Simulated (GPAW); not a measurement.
Planning a run of GPAW 26.7.0 on TlCl (Fm-3m). The input:

```python
import json
import numpy as np
from gpaw.mpi import world
from gpaw.response.g0w0 import G0W0

gw = G0W0('full.gpw',
    filename='gw',
    kpts=[0, 7],
    bands=(8, 12),
    ecut=100,
    nbands=151,
    integrate_gamma='WS',
    ppa=True)
gw.calculate()
res = {mode: {k: v for k, v in r.items() if k != 'sigma_eskwn'}
       for mode, r in gw.all_results.items()}

if world.rank == 0:
    with open('result.json', 'w') as f:
        json.dump(res, f, default=lambda x: x.tolist())
```

```sh
mpirun -n 4 gpaw python run.py
```

The stored states that it reads are on a 4×4×4 mesh. It takes space group Fm-3m (No. 225, cubic). The conventional cell has a = 6.439 Å, b = 6.439 Å, c = 6.439 Å, α = 90.00°, β = 90.00°, γ = 90.00°. Nearest to Tl lie 6 Cl at 3.22 Å. Nearest to Cl lie 6 Tl at 3.22 Å. Farther neighbours and most contacts between anions are not listed.

**Question.** Estimate wall time and host memory on 4 MPI ranks of Arm Neoverse V2, shared host.

It took 36 s; on shared hardware allow 18 s to 72 s. Peak host memory was 1.2 GiB.

The screening grows as filled bands × empty bands × pairs of k points, times the square of the screening basis for the matrix.

[Paths, hosts, dates, memory and timing lines, banners, echoed tables and standing remarks are left out of the program output.]

[Logs are printed without paths, hosts, clocks, repeated set-up lines and the standing remarks that a program may print on its own settings, such as how far it seeks lower states.]

[Runs of the session that timed out or met a known fault of the program may be left out.]

[Hosts, paths, dates, database ids (printed as entryN), source tags and the programs' standing remarks are cut or masked in the printed files.]
